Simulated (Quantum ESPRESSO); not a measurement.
Consider Al (Aluminum, Fm-3m).

```
CELL_PARAMETERS angstrom
0.00000 2.02481 2.02481
2.02481 0.00000 2.02481
2.02481 2.02481 0.00000
ATOMIC_POSITIONS crystal
Al 0.00000 0.00000 0.00000
```

Absorber: atom 1, with 12 Al at 2.86 Å (cuboctahedral, site symmetry m-3m). Method: Quantum ESPRESSO XSpectra, PBE, excited-electron core hole (neutral cell), 8-atom cell with 5.7 Å between holes, 6×6×6 k points, dipole transitions, Lorentzian half width 0.3 eV up to 4 eV, rising linearly to 2.5 eV at 25 eV.

Q: Predict the near-edge structure at the Al K edge.

Main maxima up to 24 eV above the zero (height): 1.5 eV (0.87), 2.3 eV (1.09), 4.0 eV (1.54), 5.4 eV (1.35), 6.3 eV (1.26) and 12.3 eV (1.13). A K edge sees empty p states on the absorber. The total-energy difference is 1571.03 eV. One term is added: -13.99 eV, since the hole is spin-paired here and a spin-polarised one costs that much less in the free atom (computed apart). The photon energy is then 1557.04 eV. The tabulated edge of the element is 1559 eV. The functional leaves an error of a few eV in such absolute values.

The Al K spectrum (energy from the energy zero of the input (xe0, at the border of filled and empty states); intensity scaled to a mean of 1 over the first 20 eV; the points at xe0, where the cut of filled states can leave a spike, are interpolated):

| E (eV) | intensity |
| --- | --- |
| -2.0 | 0.04 |
| -1.4 | 0.06 |
| -0.8 | 0.09 |
| -0.2 | 0.22 |
| 0.4 | 0.60 |
| 1.0 | 0.82 |
| 1.6 | 0.84 |
| 2.2 | 1.08 |
| 2.8 | 0.88 |
| 3.4 | 1.22 |
| 4.0 | 1.53 |
| 4.6 | 1.24 |
| 5.2 | 1.35 |
| 5.8 | 1.24 |
| 6.4 | 1.25 |
| 7.0 | 1.03 |
| 7.6 | 0.98 |
| 8.2 | 0.99 |
| 8.8 | 0.97 |
| 9.4 | 0.97 |
| 10.0 | 1.02 |
| 10.6 | 1.03 |
| 11.2 | 1.05 |
| 11.8 | 1.11 |
| 12.4 | 1.13 |
| 13.0 | 1.10 |
| 13.6 | 1.04 |
| 14.2 | 1.01 |
| 14.8 | 1.00 |
| 15.4 | 0.97 |
| 16.0 | 0.93 |
| 16.6 | 0.90 |
| 17.2 | 0.86 |
| 17.8 | 0.83 |
| 18.4 | 0.80 |
| 19.0 | 0.78 |
| 19.6 | 0.75 |
| 20.2 | 0.72 |
| 20.8 | 0.69 |
| 21.4 | 0.66 |
| 22.0 | 0.63 |
| 22.6 | 0.60 |
| 23.2 | 0.57 |
| 23.8 | 0.54 |
| 24.4 | 0.53 |
| 25.0 | 0.52 |
| 25.6 | 0.52 |
| 26.2 | 0.53 |
| 26.8 | 0.54 |
| 27.4 | 0.58 |
| 28.0 | 0.62 |
| 28.6 | 0.68 |
| 29.2 | 0.75 |
| 29.8 | 0.83 |
| 30.4 | 0.91 |
| 31.0 | 0.98 |
| 31.6 | 1.04 |

The holes are only 5.7 Å apart, so the shape is probably not converged with cell size; no larger cell was run here. Lifetime broadening is put in by hand, and intensities beyond about 20 eV depend on it and on the partial waves; weight that the partial waves miss at high energy is lost. The structure is a published determination, not relaxed.

What the underlying runs cost (PBE, Al, cutoff 40 Ry), on shared hosts:

| program | run | atoms | k-mesh | core hole | hardware | wall time |
| --- | --- | --- | --- | --- | --- | --- |
| Quantum ESPRESSO's pw.x | SCF | 1 | 11×11×11 | – | 8 MPI ranks of Arm Neoverse N1 | 1.7 s |
| Quantum ESPRESSO's pw.x | SCF | 8 | 6×6×6 | XCH | 8 MPI ranks of Arm Neoverse N1 | 8.7 s |
| Quantum ESPRESSO's xspectra.x | a stored spectrum broadened anew | 8 | 6×6×6 | XCH | 1 thread of Arm Neoverse N1 | 3.6 s |

Each time is that of one step. Some steps read the files of earlier runs, which need not all be listed here.

[Banner, clock and machine lines of the logs are left out without a mark of their own.]

[Logs are printed without paths, hosts, clocks, repeated set-up lines and the standing remarks that a program may print on its own settings, such as how far it seeks lower states.]

[Hosts, paths, dates, database ids (printed as entryN), source tags and the programs' standing remarks are cut or masked in the printed files.]

[Lists of maxima count a maximum above −3 eV only where it reaches 4 % of the highest in the window and stands out from its surroundings by 2 % of it (1.5 % where it reaches 55 %); shoulders and weaker maxima are passed over, and of the rest the first, up to two pre-edge ones and the few strongest are named.]

[This study's Quantum ESPRESSO runs used version 7.5.]
